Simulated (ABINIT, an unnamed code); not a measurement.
Planning a run of ABINIT 10.8.3 on SrCd2P2 (P-3m1). The input:

```
acell 3*1.0 Angstrom
rprim 
  4.359522220972 0.000000000007 0.000000000000
  -2.179761110492 3.775456991721 0.000000000000
  0.000000000000 0.000000000000 7.311534070000
ntypat 3
znucl 38 48 15
natom 5
typat 1 2 2 3 3
xred 
  0.000000000000 0.000000000000 0.000000000000
  0.333333333333 0.666666666667 0.634871280000
  0.666666666667 0.333333333333 0.365128720000
  0.666666666667 0.333333333333 0.745674790000
  0.333333333333 0.666666666667 0.254325210000
pp_dirpath "pseudos"
pseudos "Sr.upf, Cd.upf, P.upf"
ecut 47
iscf -2
irdden 1
kptopt 0
nkpt 39
kpt 
  0.00000000 0.00000000 0.00000000
  0.12500000 0.00000000 0.00000000
  0.25000000 0.00000000 0.00000000
  0.37500000 0.00000000 0.00000000
  0.50000000 0.00000000 0.00000000
  0.45833333 0.08333333 0.00000000
  0.41666666 0.16666666 0.00000000
  0.37500000 0.25000000 0.00000000
  0.33333333 0.33333333 0.00000000
  0.25000000 0.25000000 0.00000000
  0.16666666 0.16666666 0.00000000
  0.08333333 0.08333333 0.00000000
  0.00000000 0.00000000 0.00000000
  0.00000000 0.00000000 0.12500000
  0.00000000 0.00000000 0.25000000
  0.00000000 0.00000000 0.37500000
  0.00000000 0.00000000 0.50000000
  0.12500000 0.00000000 0.50000000
  0.25000000 0.00000000 0.50000000
  0.37500000 0.00000000 0.50000000
  0.50000000 0.00000000 0.50000000
  0.45833333 0.08333333 0.50000000
  0.41666666 0.16666666 0.50000000
  0.37500000 0.25000000 0.50000000
  0.33333333 0.33333333 0.50000000
  0.25000000 0.25000000 0.50000000
  0.16666666 0.16666666 0.50000000
  0.08333333 0.08333333 0.50000000
  0.00000000 0.00000000 0.50000000
  0.50000000 0.00000000 0.50000000
  0.50000000 0.00000000 0.37500000
  0.50000000 0.00000000 0.25000000
  0.50000000 0.00000000 0.12500000
  0.50000000 -0.00000000 0.00000000
  0.33333333 0.33333333 0.50000000
  0.33333333 0.33333333 0.37500000
  0.33333333 0.33333333 0.25000000
  0.33333333 0.33333333 0.12500000
  0.33333333 0.33333333 0.00000000
istwfk *1
nband 37
nbdbuf 2
tolwfr 1e-08
nstep 40
prtwf 0
prtvol 0
indata_prefix "in"
outdata_prefix "out"
tmpdata_prefix "tmp"
```

```sh
OMP_NUM_THREADS=1 mpirun -n 8 abinit run.abi > log
```

Estimate wall time and host memory on 8 MPI ranks of Intel Xeon at 2.60GHz (Ice Lake), shared host.

It took 1.7 min; on shared hardware allow 51 s to 3.4 min. Peak host memory was 1.1 GiB.

[Paths, hosts, dates, memory and timing lines, banners, echoed tables and standing remarks are left out of the program output.]

[Logs are printed without paths, hosts, clocks, repeated set-up lines and the standing remarks that a program may print on its own settings, such as how far it seeks lower states.]

[Runs of the session that timed out or met a known fault of the program may be left out.]

[Hosts, paths, dates, database ids (printed as entryN), source tags and the programs' standing remarks are cut or masked in the printed files.]

[G0W0 gaps are taken among the corrected bands and points alone; a level outside them can change the order at an edge.]

[Where the unnamed code stands beside ABINIT at settings called matched, ABINIT's density can come from a denser mesh and the files from another edition; pairs whose starting gaps differed by over 0.03 eV were left out, so agreement reads better than it is.]
